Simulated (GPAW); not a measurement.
# WS2 (model structure): what the settings do to the optical spectrum

How far do the settings move the optical read-outs of WS2 (model structure)? The structure is a model built here, which may or may not match a known phase. The cell given below was relaxed beforehand with the unnamed code.

Main program and level: GPAW 26.7.0; DFT, PBE, plane-wave PAW (GPAW data sets), scalar-relativistic, RPA, optical limit.

Most raw output is cut from this account.

**1. Starting point**

The cell holds 3 atoms: 1 W and 2 S. Cell: a = 3.212 Å, b = 3.212 Å, c = 19.057 Å, α = 90.0°, β = 90.0°, γ = 60.0°. All Mo replaced by W in a single layer of MoS2. Vacuum lies along c.

Structure file:

```
W S
1.0
     3.21242    0.00000    0.00000
     1.60621    2.78204    0.00000
     0.00000    0.00000   19.05750
W S
1 2
Direct
  0.33333 0.33333 0.50000
  0.00000 0.00000 0.41732
  0.66667 0.66667 0.58268
```

**2. Bands for the response**

The response needs many more empty bands than the density does.

This step: DFT, PBE, plane-wave PAW (GPAW data sets), scalar-relativistic, bands at fixed density (GPAW 26.7.0).

File nscf.py:

```python
from ase.dft.bandgap import bandgap
from gpaw import GPAW, FermiDirac

calc = GPAW('gs.gpw').fixed_density(kpts={'size': (24, 24, 1), 'gamma': True}, nbands=38, convergence={'bands': 32},
                                    occupations=FermiDirac(0.05), txt='nscf.txt')
print('gap (eV)', bandgap(calc, output=None)[0])
print('direct gap (eV)', bandgap(calc, direct=True, output=None)[0])
calc.write('full.gpw', mode='all')
```

On the command line:

```
> OMP_NUM_THREADS=1 python nscf.py
```

The job ended after 3.1 min (1 thread of Arm Neoverse V2, shared host; peak memory 0.41 GiB).

**3. Dielectric function, RPA**

Transitions between filled and empty bands, summed over the zone, give the optical response, so mesh, band count and broadening shape it.

The induced potential is part of this response.

This step: DFT, PBE, plane-wave PAW (GPAW data sets), scalar-relativistic, RPA, optical limit (GPAW 26.7.0).

File df.py:

```python
from gpaw.response.df import DielectricFunction

df = DielectricFunction('full.gpw', frequencies={'type': 'nonlinear', 'domega0': 0.03, 'omega2': 8},
                        ecut=50,
                        eta=0.1,
                        nbands=32,
                        truncation='2D',
                        rate=0.2,
                        txt='df.txt')
for direction in ['x', 'z']:
    df.get_polarizability(xc='RPA', direction=direction, filename=f'df_{direction}.csv')
```

On the command line:

```
> OMP_NUM_THREADS=1 python df.py
```

Wall time 31 s (1 thread); peak memory 0.65 GiB.

Read-outs, printed or worked out from the files:

* strongest absorbance peak: 6.677 eV
* peak absorbance: 17.24 %

The absorbance of the free sheet, E ∥ x by photon energy; read off at these points:

photon energy (eV), absorbance of the free sheet, E ∥ x (%) and a bar from the least value:
```
    0.750        8.0 ##########
    1.000       10.9 ################
    1.043       11.2 #################
    1.250        9.0 ############
    1.500        5.6 #####
    1.750        4.7 ###
    2.000        3.5 
    2.250        4.2 #
    2.500        4.4 ##
    2.750        4.5 ##
    3.000        4.4 ##
    3.250        5.2 ####
    3.500        6.0 #####
    3.750        5.9 #####
    4.000        5.4 ####
    4.250        5.4 ####
    4.500        8.5 ###########
    4.750        9.9 ##############
    5.000       13.8 #######################
    5.173       15.9 ###########################
    5.250       15.4 ##########################
    5.500       13.2 #####################
    5.750       12.3 ###################
    6.000       12.9 #####################
    6.250       15.1 #########################
    6.500       14.9 #########################
    6.656       17.2 ##############################
    6.750       16.9 #############################
    7.000       15.3 ##########################
    7.250       13.2 #####################
    7.500       11.1 #################
    7.750        9.5 #############
    8.000        7.4 #########
    8.250        8.0 ##########
    8.500        9.2 ############
    8.750       11.5 ##################
    9.000       11.5 ##################
    9.088       12.3 ###################
    9.250       10.8 ################
    9.500       10.2 ###############
    9.750        9.5 #############
   10.000       10.9 ################
   10.250       10.6 ################
   10.500        9.4 #############
   10.750        9.4 #############
```

**4. Coarser mesh, 18×18×1**

A change of the response mesh tests the sum over the zone.

This step: DFT, PBE, plane-wave PAW (GPAW data sets), scalar-relativistic, bands at fixed density (GPAW 26.7.0).

Changes to nscf.py since step 2:

```diff
@@ -3,3 +3,3 @@
 
-calc = GPAW('gs.gpw').fixed_density(kpts={'size': (24, 24, 1), 'gamma': True}, nbands=38, convergence={'bands': 32},
+calc = GPAW('gs.gpw').fixed_density(kpts={'size': (18, 18, 1), 'gamma': True}, nbands=38, convergence={'bands': 32},
                                     occupations=FermiDirac(0.05), txt='nscf.txt')
```

On the command line:

```
> OMP_NUM_THREADS=1 python nscf.py
```

Run time: 1.9 min. Hardware: 1 thread; peak memory 0.32 GiB.

**5. Dielectric function on the coarser mesh, 18×18×1**

The spectrum is a sum over the zone, so the mesh is the first thing to converge.

This step: DFT, PBE, plane-wave PAW (GPAW data sets), scalar-relativistic, RPA, optical limit (GPAW 26.7.0).

Changes to df.py since step 3:

```diff
@@ -9,3 +9,3 @@
                         txt='df.txt')
-for direction in ['x', 'z']:
+for direction in ['x']:
     df.get_polarizability(xc='RPA', direction=direction, filename=f'df_{direction}.csv')
```

On the command line:

```
> OMP_NUM_THREADS=1 python df.py
```

The job ended after 21 s (1 thread; peak memory 0.64 GiB).

Read-outs, printed or worked out from the files:

```
strongest absorbance peak : 6.850 eV
peak absorbance           : 17.40 %
```

The absorbance of the free sheet has structure finer than the step of the table below, so its rows give means over 0.5 eV, whole bins alone (the curve runs from 0.619 to 10.9 eV). Peaks (eV: height): base run 1.04: 11.2, 5.17: 15.9, 6.66: 17.2, 9.09: 12.3, 10.03: 10.9; dielectric function on the coarser mesh, 18×18×1 1.11: 11.6, 5.22: 17.0, 6.87: 17.4, 9.15: 13.4, 10.24: 11.3.

The runs together. Absorbance of the free sheet against photon energy; means over each step:

```
photon energy (eV)  base run (%)  dielectric function on the coarser mesh, 18×18×1 (%)
               1.0          9.63                                                  8.73
               1.5          5.84                                                  5.67
               2.0          4.04                                                  3.67
               2.5          4.44                                                  4.22
               3.0          4.69                                                  4.56
               3.5          5.66                                                  5.67
               4.0          5.50                                                  5.51
               4.5          8.13                                                  8.07
               5.0          13.3                                                  13.4
               5.5          13.5                                                  13.4
               6.0          13.2                                                  13.2
               6.5          15.8                                                  15.6
               7.0          15.1                                                  15.3
               7.5          11.4                                                  11.4
               8.0          8.01                                                  8.15
               8.5          9.59                                                  9.40
               9.0          11.5                                                  11.8
               9.5          10.1                                                  9.83
              10.0          10.6                                                  10.4
              10.5          9.61                                                  9.45
```

The strongest peak goes from 6.68 to 6.85 eV, in 63 % of the base run's time with the bands' step included (this step alone took 21 s, against 31 s). The two runs hold different numbers of directions, so their times don't compare closely.

**6. Results**

```json
{"strongest absorbance peak": "6.68 eV", "peak absorbance": "17.2 %"}
```

What this shows: In the base run the highest peak of the absorbance, the carriers’ rise at the lowest energies apart, is 17.2 % of normally incident light, at 6.68 eV (E ∥ x, up to 11 eV). The carriers' damping of 0.2 eV is typed, not computed; it shapes the response at the lowest energies. The run has no spin polarisation; magnetic order or correlation, untested here, could change the spectrum. Spin-orbit coupling is left out although heavy atoms are present. The sum runs over mesh points, so small or evenly spaced maxima can still be ripples of the mesh. The curves end at 11 eV, about where the summed bands run out. GPAW gives the polarisability directly, with the Coulomb interaction cut off across the sheet. In this version of GPAW the matrix elements of the optical limit are incomplete, which can lower ε − 1 by up to a tenth where first-row anions or d states rule, and shift it by more in d metals. GPAW's carrier term has the form −ωp²/(ω + i·rate)², which damps like twice the rate and fails at low energy, so the curves leave the lowest energies out.

[Machine, clock and banner lines and Python warnings are left out of the logs.]

[Logs are printed without paths, hosts, clocks, repeated set-up lines and the standing remarks that a program may print on its own settings, such as how far it seeks lower states.]

[Hosts, paths, dates, database ids (printed as entryN), source tags and the programs' standing remarks are cut or masked in the printed files.]
